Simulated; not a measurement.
## Defect states of Te on the P site (charge +1) in AlP

Where do the states of Te on the P site (charge +1) in AlP lie, and how far does G0W0 move them?

Calculated with an electronic-structure code; LDA, HSE06 and G0W0 in a supercell, plane waves, PAW.

The database entry behind the starting cell differs from later determinations by our own check (0.1 to 0.3 % short, probably kX units), so it need not match the best structure at ambient conditions.

**1. Set-up**

The cell holds 32 atoms: 16 Al, 1 Te and 15 P. Its edges and angles: a = 9.441 Å, b = 9.441 Å, c = 9.441 Å, α = 109.5°, β = 109.5°, γ = 109.5°. It derives from AlP. Nearest the centre at fractional (0.000, 0.250, 0.000): Te17 at 0.00 Å, Al1 at 2.63 Å, Al2 at 2.63 Å, Al5 at 2.63 Å, Al16 at 2.63 Å, P18 at 3.90 Å, P30 at 3.90 Å, P23 at 3.90 Å. The cell carries charge +1.

The structure was relaxed with LDA (ions only). The runs that relaxed it are not among those shown. Spin-orbit coupling is left out unless a step names it.

**2. The perfect supercell: LDA**

This step: DFT, LDA, plane waves, PAW; PAW set soft_1.

Input file input.yaml:

```yaml
crystal:
  lattice:
    - [-5.451, 5.451, -5.451]
    - [5.451, 5.451, 5.451]
    - [5.451, -5.451, -5.451]
  atoms:
    - { symbol: Al, position: [0.0, 0.0, 0.0] }
    - { symbol: Al, position: [0.25, 0.5, 0.25] }
    - { symbol: Al, position: [0.5, 0.0, 0.5] }
    - { symbol: Al, position: [0.75, 0.5, 0.75] }
    - { symbol: Al, position: [0.75, 0.25, 0.0] }
    - { symbol: Al, position: [0.0, 0.75, 0.25] }
    - { symbol: Al, position: [0.25, 0.25, 0.5] }
    - { symbol: Al, position: [0.5, 0.75, 0.75] }
    - { symbol: Al, position: [0.5, 0.5, 0.0] }
    - { symbol: Al, position: [0.75, 0.0, 0.25] }
    - { symbol: Al, position: [0.0, 0.5, 0.5] }
    - { symbol: Al, position: [0.25, 0.0, 0.75] }
    - { symbol: Al, position: [0.25, 0.75, 0.0] }
    - { symbol: Al, position: [0.5, 0.25, 0.25] }
    - { symbol: Al, position: [0.75, 0.75, 0.5] }
    - { symbol: Al, position: [0.0, 0.25, 0.75] }
    - { symbol: P, position: [0.0, 0.25, 0.0] }
    - { symbol: P, position: [0.25, 0.75, 0.25] }
    - { symbol: P, position: [0.5, 0.25, 0.5] }
    - { symbol: P, position: [0.75, 0.75, 0.75] }
    - { symbol: P, position: [0.75, 0.5, 0.0] }
    - { symbol: P, position: [0.0, 0.0, 0.25] }
    - { symbol: P, position: [0.25, 0.5, 0.5] }
    - { symbol: P, position: [0.5, 0.0, 0.75] }
    - { symbol: P, position: [0.5, 0.75, 0.0] }
    - { symbol: P, position: [0.75, 0.25, 0.25] }
    - { symbol: P, position: [0.0, 0.75, 0.5] }
    - { symbol: P, position: [0.25, 0.25, 0.75] }
    - { symbol: P, position: [0.25, 0.0, 0.0] }
    - { symbol: P, position: [0.5, 0.5, 0.25] }
    - { symbol: P, position: [0.75, 0.0, 0.5] }
    - { symbol: P, position: [0.0, 0.5, 0.75] }
kpoints:
  mp_grid: { grid: [2, 2, 2] }
hamiltonian:
  xc: lda
  pseudopotentials: { kind: paw, paw: { folder: soft_1 }, xc_functional: pbe }
scf:
  occupations: { method: fixed }
  n_extra_bands: 11
output:
  eigenvalues: true
```

Command:

```bash
$ dft run input.yaml --threads 8 --pin off --max-ram 17510MiB --backend cpu --events-out ev --progress --plain --runs-dir out
```

Numbers of over 12 decimals in the logs are rounded to 6 here.

Log:

```text
scf.n_extra_bands = 11 over 64 filled bands (N_el = 128.0): the run solves 75 bands
Engine: dft, aarch64-unknown-linux-gnu
Pseudopotentials: kind: paw
Pseudopotential: Al, paw, valence charge 3, recommended cutoff 420 eV (normal), soft_1/Al.paw
Pseudopotential: P, paw, valence charge 5, recommended cutoff 420 eV (normal), soft_1/P.paw
Functional definition: SPW92
  exchange = slater_x
  correlation = pw_c
[...]
E_core_change = 2.769091  (= ΣΔE_core)
  E_smearing   = -0.000000  (= −TS)
  E_closure    = -0.000000  (closes the sum)
  Σ components = -19840.619775   (vs F -19840.619775, Δ=0.00e0)
--- Band table (eV) ---
  k-point 0: bands = [... 60 lower, 4.0524, 4.9015, 4.9015, 4.9015, 6.3383, 6.3383, 6.3383, 7.2325, ... 7 higher]
  k-point 1: bands = [... 60 lower, 3.8733, 3.8733, 4.7572, 4.7572, 7.2022, 7.2022, 7.7830, 7.7830, ... 7 higher]
  k-point 2: bands = [... 60 lower, 4.1330, 4.1330, 4.1330, 4.1330, 7.5811, 7.5811, 7.5811, 7.5811, ... 7 higher]
[key lines of the parts left out:]
SCF converged after 8 iterations
Free energy (F): -19840.619775 eV
Fermi energy:    4.901510 eV
```

Elapsed: 1.6 s, on 8 threads of Arm Neoverse V2, shared host; peak memory 1.1 GiB; 10 s of CPU time.

This step gave:

| Property | Result |
| --- | --- |
| gap | 1.437 eV |
| valence top at | k = Γ |
| conduction bottom at | k = Γ |
| least direct gap | 1.437 eV |

In a supercell the zone is folded, so edges from different points of the primitive zone can meet at one k.

**3. The perfect supercell: G0W0**

G0W0 replaces the xc potential by the self-energy, built once from these orbitals. Only a window of levels is corrected, while the sums run over the empty bands that the input names. This step takes PAW set soft_1 files.

This step: G0W0 on LDA, plane waves, PAW; PAW set soft_1.

Changes to input.yaml since step 2:

```diff
@@ -45,4 +45,6 @@
   occupations: { method: fixed }
-  n_extra_bands: 11
-output:
-  eigenvalues: true
+gw:
+  n_empty_bands: 683
+  ecut_chi: 85.0
+  qp_bands: [v5, c5]
+  screening: { model: contour_deformation }
```

Log:

```text
[...]
Crystal: 32 atoms, lattice volume = 647.871 Å³
Basis set: ecut = 420 eV, 12623 PW (Γ)
Bands: 96, of which v1, the nominal top of the filled ones, is band 64 counted from 1 (63 counted from 0)
Symmetry: 384 space group operations
[...]
k-points: 3 of 8
[...]
0    67      6.3383    -5.3805    -3.5537    -9.3913  0.7892     6.7975     6.7954  root
[...]
2    66      7.5811    -7.5378    -3.8195   -12.0660  0.7800     8.2955     8.2898  root
     2    67      7.5811    -7.5378    -3.8195   -12.0660  0.7800     8.2955     8.2898  root
     2    68      7.5811    -7.5378    -3.8195   -12.0660  0.7800     8.2955     8.2898  root
     2    69      7.6436    -6.1149    -3.8120   -10.5230  0.7814     8.2438     8.2397  root
[key lines of the parts left out:]
SCF converged after 7 iterations
Free energy (F): -19840.619775 eV
Fermi energy:    4.901539 eV
```

Wall time 2.6 min (8 threads); peak memory 6.6 GiB.

Numbers from this step:

| Property | Result |
| --- | --- |
| bands summed | 747 |
| RPA ε∞ on this mesh (eigenvalues) | 8.204, 8.204, 8.204 |
| plane waves in the screening matrix | 1157 |
| G0W0 gap on the mesh | 2.099 eV |
| k of the valence top | 0, 0, 0 |
| k of the conduction bottom | 0, 0, 0 |
| starting gap on the mesh | 1.437 eV |
| least direct G0W0 gap on the computed points | 2.099 eV |

The gap on the mesh goes from 1.44 eV to 2.10 eV, a correction of +0.66 eV. Between the two edge states, bare exchange in place of the xc potential would open the gap by 5.86 eV, and correlation takes back 5.20 eV.

**4. The perfect supercell: HSE06**

HSE06 mixes in a quarter of exact exchange at short range. Exchange couples all pairs of k points, which makes a full band path dear, so levels are read on the mesh and at chosen points.

This step: DFT, HSE06, plane waves, PAW; PAW set soft_1.

Changes to input.yaml since step 3:

```diff
@@ -41,10 +41,8 @@
 hamiltonian:
-  xc: lda
-  pseudopotentials: { kind: paw, paw: { folder: soft_1 }, xc_functional: pbe }
+  xc: hse06
+  pseudopotentials: { kind: paw, paw: { folder: soft_1 } }
 scf:
   occupations: { method: fixed }
-gw:
-  n_empty_bands: 683
-  ecut_chi: 85.0
-  qp_bands: [v5, c5]
-  screening: { model: contour_deformation }
+  n_extra_bands: 7
+output:
+  eigenvalues: true
```

Log:

```text
[...]
davidson cushion auto → on  (no smearing: the cushion is to keep the highest requested band from converging to the state above it; pin scf.eigensolver.cushion to override)
Crystal: 32 atoms, lattice volume = 647.871 Å³
Basis set: ecut = 420 eV, 12623 PW (Γ)
Bands: 71, of which v1, the nominal top of the filled ones, is band 64 counted from 1 (63 counted from 0)
Symmetry: 384 space group operations
[...]
k-points: 3 of 8
[...]
Free energy (F): -20727.190681 eV
Frozen-core exchange: fock
[...]
Internal energy: -20727.190681 eV  (E = F + TS)
E sigma→0 (E₀):  -20727.190681 eV
Fermi energy:    4.605058 eV
[...]
--- Band table (eV) ---
  k-point 0: bands = [... 60 lower, 3.6872, 4.6051, 4.6051, 4.6051, 6.8621, 6.8621, 6.8621, 7.8475, ... 3 higher]
  k-point 1: bands = [... 60 lower, 3.5239, 3.5239, 4.4478, 4.4478, 7.7917, 7.7917, 8.3760, 8.3760, ... 3 higher]
  k-point 2: bands = [... 60 lower, 3.7661, 3.7661, 3.7661, 3.7661, 8.2723, 8.2723, 8.2723, 8.2723, ... 3 higher]
```

Run time: 29 s. Hardware: 8 threads; peak memory 5.6 GiB.

This step gave:

```
gap                  : 2.257 eV
valence top at       : k = Γ
conduction bottom at : k = Γ
least direct gap     : 2.257 eV
```

The gap stands +0.82 eV against LDA.

**5. Is the closed shell lowest? The triplet at this geometry**

This step: DFT, LDA, plane waves, PAW; PAW set soft_1.

Input file input.yaml:

```yaml
crystal:
  lattice:
    - [-5.451, 5.451, -5.451]
    - [5.451, 5.451, 5.451]
    - [5.451, -5.451, -5.451]
  atoms:
    - { symbol: Al, position: [0.0, -0.0280693387, 0.0] }
    - { symbol: Al, position: [0.2780693387, 0.5280693387, 0.2780693387] }
    - { symbol: Al, position: [0.5006784087, 0.0031483243, 0.5006784087] }
    - { symbol: Al, position: [0.7475300844, 0.4968516757, 0.7475300844] }
    - { symbol: Al, position: [0.7219306613, 0.25, 0.0] }
    - { symbol: Al, position: [0.0, 0.7493215913, 0.2524699156] }
    - { symbol: Al, position: [0.2524699156, 0.25, 0.4993215913] }
    - { symbol: Al, position: [0.5006784087, 0.7506784087, 0.7531483243] }
    - { symbol: Al, position: [0.4993215913, 0.5024699156, 0.0] }
    - { symbol: Al, position: [0.7475300844, -0.0024699156, 0.2468516757] }
    - { symbol: Al, position: [0.0, 0.5024699156, 0.4993215913] }
    - { symbol: Al, position: [0.2468516757, -0.0024699156, 0.7475300844] }
    - { symbol: Al, position: [0.2524699156, 0.7493215913, 0.0] }
    - { symbol: Al, position: [0.4993215913, 0.25, 0.2524699156] }
    - { symbol: Al, position: [0.7531483243, 0.7506784087, 0.5006784087] }
    - { symbol: Al, position: [0.0, 0.25, 0.7219306613] }
    - { symbol: Te, position: [0.0, 0.25, 0.0] }
    - { symbol: P, position: [0.2512645444, 0.7552971014, 0.2512645444] }
    - { symbol: P, position: [0.5, 0.25, 0.5] }
    - { symbol: P, position: [0.745967443, 0.7447028986, 0.745967443] }
    - { symbol: P, position: [0.7487354556, 0.504032557, 0.0] }
    - { symbol: P, position: [0.0, -0.0012645444, 0.254032557] }
    - { symbol: P, position: [0.2512645444, 0.5012645444, 0.5052971014] }
    - { symbol: P, position: [0.4947028986, -0.004032557, 0.745967443] }
    - { symbol: P, position: [0.5, 0.75, 0.0] }
    - { symbol: P, position: [0.7487354556, 0.25, 0.254032557] }
    - { symbol: P, position: [0.0, 0.75, 0.5] }
    - { symbol: P, position: [0.254032557, 0.25, 0.7487354556] }
    - { symbol: P, position: [0.254032557, -0.0012645444, 0.0] }
    - { symbol: P, position: [0.5052971014, 0.5012645444, 0.2512645444] }
    - { symbol: P, position: [0.745967443, -0.004032557, 0.4947028986] }
    - { symbol: P, position: [0.0, 0.504032557, 0.7487354556] }
total_charge: 1
kpoints:
  mp_grid: { grid: [2, 2, 2] }
hamiltonian:
  xc: lda
  pseudopotentials: { kind: paw, paw: { folder: soft_1 }, xc_functional: pbe }
scf:
  occupations: { method: fermi_dirac, width: 0.01 }
  n_extra_bands: 14
output:
  eigenvalues: true
magnetization:
  spin_polarized: true
  initial_magnetization: 2.0
  spin_locking: { lock_magnetization: hard }
```

Log:

```text
Warning: the band count 84 (scf.n_extra_bands) hosts the net moment |M| = 2.0000 μB (N_el = 138) but caps the reachable moment at 2·n_bands − N_el = 30.0000 μB, below the 102 bands that the automatic rule leaves for it — a moment growing past the seed, or the majority channel's smearing tail, pins there with fewer empty majority states than that count leaves; raise or omit scf.n_extra_bands unless the cap is intended
[...]
k-point 0 ↑: bands = [... 65 lower, 4.3382, 5.1247, 5.1247, 5.1247, 6.3700, 6.7053, 6.7053, 7.4799, ... 11 higher]
  k-point 1 ↑: bands = [... 65 lower, 4.1003, 4.1491, 4.9723, 4.9918, 7.4113, 7.4460, 7.9679, 7.9743, ... 11 higher]
  k-point 2 ↑: bands = [... 65 lower, 4.3768, 4.4077, 4.4077, 4.4077, 7.8074, 7.8074, 7.8074, 7.8738, ... 11 higher]
  k-point 2 ↓: bands = [... 65 lower, 4.4361, 4.4686, 4.4686, 4.4686, 7.8692, 7.8692, 7.8692, 7.9281, ... 11 higher]
[key lines of the parts left out:]
SCF converged after 9 iterations
Magnetization: 2.0000 μB (70.0000 up, 68.0000 down)
Free energy (F): -25945.550301 eV
Fermi energy:    6.234953 (↑ 7.422148, ↓ 5.047758) eV
```

Wall time 3.3 s (8 threads); peak memory 1.7 GiB.

(Continued in part 2 of 2.)

[Paths, hosts, dates, memory and timing lines, banners, echoed tables and standing remarks are left out of the program output.]

[Logs are printed without paths, hosts, clocks, repeated set-up lines and the standing remarks that a program may print on its own settings, such as how far it seeks lower states.]

[Runs of the session that timed out or met a known fault of the program may be left out.]

[Cells called generated may have been cut or substituted from an entry of the Crystallography Open Database or the Materials Project.]

[Hosts, paths, dates, database ids (printed as entryN), source tags and the programs' standing remarks are cut or masked in the printed files.]
